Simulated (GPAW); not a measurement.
# LiCl (P6_3mc): changed settings of a GW run in GPAW

Aim: change inputs of a GW run on LiCl (P6_3mc) and see what moves.

Method: LDA and many-body steps on it, plane waves, in GPAW 26.7.0.

This is a report of a sequence of runs, with most program output left out.

### Step 1. The structure

It takes space group P6_3mc (No. 186, hexagonal). Conventional cell: a = 3.925 Å, b = 3.925 Å, c = 6.357 Å, α = 90.00°, β = 90.00°, γ = 120.00°. Nearest to Li lie 4 Cl at 2.40 Å. Nearest to Cl lie 4 Li at 2.40 Å. Farther neighbours and most contacts between anions are not listed.

Structure file:

```cif
data_structure
_symmetry_space_group_name_H-M 'P 1'
_symmetry_Int_Tables_number 1
_cell_length_a 3.9249
_cell_length_b 3.9249
_cell_length_c 6.3572
_cell_angle_alpha 90.000
_cell_angle_beta 90.000
_cell_angle_gamma 120.000
_cell_volume 84.81
loop_
_atom_site_label
_atom_site_type_symbol
_atom_site_fract_x
_atom_site_fract_y
_atom_site_fract_z
_atom_site_occupancy
Li1 Li 0.66667 0.33333 0.87602 1
Li2 Li 0.33333 0.66667 0.37602 1
Cl3 Cl 0.66667 0.33333 0.49898 1
Cl4 Cl 0.33333 0.66667 0.99898 1
```

The cell and positions are those that the Materials Project relaxed with its own functionals (PBE, PBE+U or r2SCAN), kept fixed. This is not the form that LiCl usually takes at ambient conditions.

### Step 2. Base

This step: GPAW 26.7.0; G0W0 on LDA, plane waves, PAW.

G0W0 replaces the xc potential by the self-energy, built once from these orbitals. Only a window of levels is corrected, while the sums run over the empty bands that the input names.

run.py reads:

```python
import json
import numpy as np
from gpaw.mpi import world
from gpaw.response.g0w0 import G0W0

gw = G0W0('full.gpw',
    filename='gw',
    kpts=[0],
    bands=(6, 10),
    ecut=48,
    nbands=64,
    integrate_gamma='WS',
    ppa=True)
gw.calculate()
res = {mode: {k: v for k, v in r.items() if k != 'sigma_eskwn'}
       for mode, r in gw.all_results.items()}

if world.rank == 0:
    with open('result.json', 'w') as f:
        json.dump(res, f, default=lambda x: x.tolist())
```

Run with:

```sh
> mpirun -n 4 gpaw python run.py
```

The job ended after 8.4 s (4 MPI ranks of Arm Neoverse V1, shared host; peak memory 1 GiB; 33 s of CPU time).

Numbers from this step:

* G0W0 gap on the points computed: 8.219 eV
* least direct G0W0 gap on the computed points: 8.219 eV
* Z at the valence top: 0.8224
* Z at the conduction bottom: 0.8649
* starting gap on the mesh: 5.510 eV
* k of the valence top: 0, 0, 0
* k of the conduction bottom: 0, 0, 0

The gap on the mesh goes from 5.51 eV to 8.22 eV, a correction of +2.71 eV.

### Step 3. Low response cutoff

run.py: that of step 2 with these lines changed.

```diff
@@ -9,4 +9,4 @@
     bands=(6, 10),
-    ecut=48,
-    nbands=64,
+    ecut=10,
+    nbands=98,
     integrate_gamma='WS',
```

Run with:

```sh
> mpirun -n 4 gpaw python run.py
```

The job ended after 11 s (4 MPI ranks; peak memory 1.1 GiB).

Numbers from this step:

```
G0W0 gap on the points computed              : 8.493 eV
least direct G0W0 gap on the computed points : 8.493 eV
Z at the valence top                         : 0.8642
Z at the conduction bottom                   : 0.8646
starting gap on the mesh                     : 5.510 eV
k of the valence top                         : 0, 0, 0
k of the conduction bottom                   : 0, 0, 0
```

### Step 4. Unknown treatment of q = 0

run.py: that of step 3 with these lines changed.

```diff
@@ -9,5 +9,5 @@
     bands=(6, 10),
-    ecut=10,
+    ecut=64,
     nbands=98,
-    integrate_gamma='WS',
+    integrate_gamma='analytic',
     ppa=True)
```

Run with:

```sh
> mpirun -n 4 gpaw python run.py
```

Run time: 12 s. Hardware: 4 MPI ranks; peak memory 0.48 GiB.

The run stopped with an error after 12 s.

The fault put into this input: unknown treatment of q = 0.

### Step 5. The runs together

Times are wall times on 4 MPI ranks of Arm Neoverse V1, shared host, good to a factor of about two.

```
                run   mesh  bands  screening cutoff (eV)  DFT gap (eV)  gap on the mesh (eV)  direct (eV)   time
               base  3×3×2     64                     48         5.510                 8.219        8.219  8.4 s
low response cutoff  3×3×2     98                     10         5.510                 8.493        8.493   11 s
```

### Step 6. Results

```json
{
  "base": "8.219 eV",
  "low response cutoff": "8.493 eV",
  "known limits": "not at the basis limit; coarse k mesh"
}
```

What this shows: Low response cutoff: +0.274 eV against base (keys changed: ecut_chi and nbands; the shift is their joint effect). Bands and cutoff are finite, so the gap is not at the basis limit. The miss can reach some tenths of an eV and take either sign; the mesh is an error of its own. These stock PAW sets were not made for GW. In the G0W0 runs levels were corrected at 1 k point alone, so a gap called «on the mesh» is the least over those, and an edge elsewhere would be missed. The 3×3×2 mesh is coarse for this cell, which bears on the long-range parts of exchange and screening.

[Paths, hosts, dates, memory and timing lines, banners, echoed tables and standing remarks are left out of the program output.]

[Logs are printed without paths, hosts, clocks, repeated set-up lines and the standing remarks that a program may print on its own settings, such as how far it seeks lower states.]

[Runs of the session that timed out or met a known fault of the program may be left out.]

[Hosts, paths, dates, database ids (printed as entryN), source tags and the programs' standing remarks are cut or masked in the printed files.]
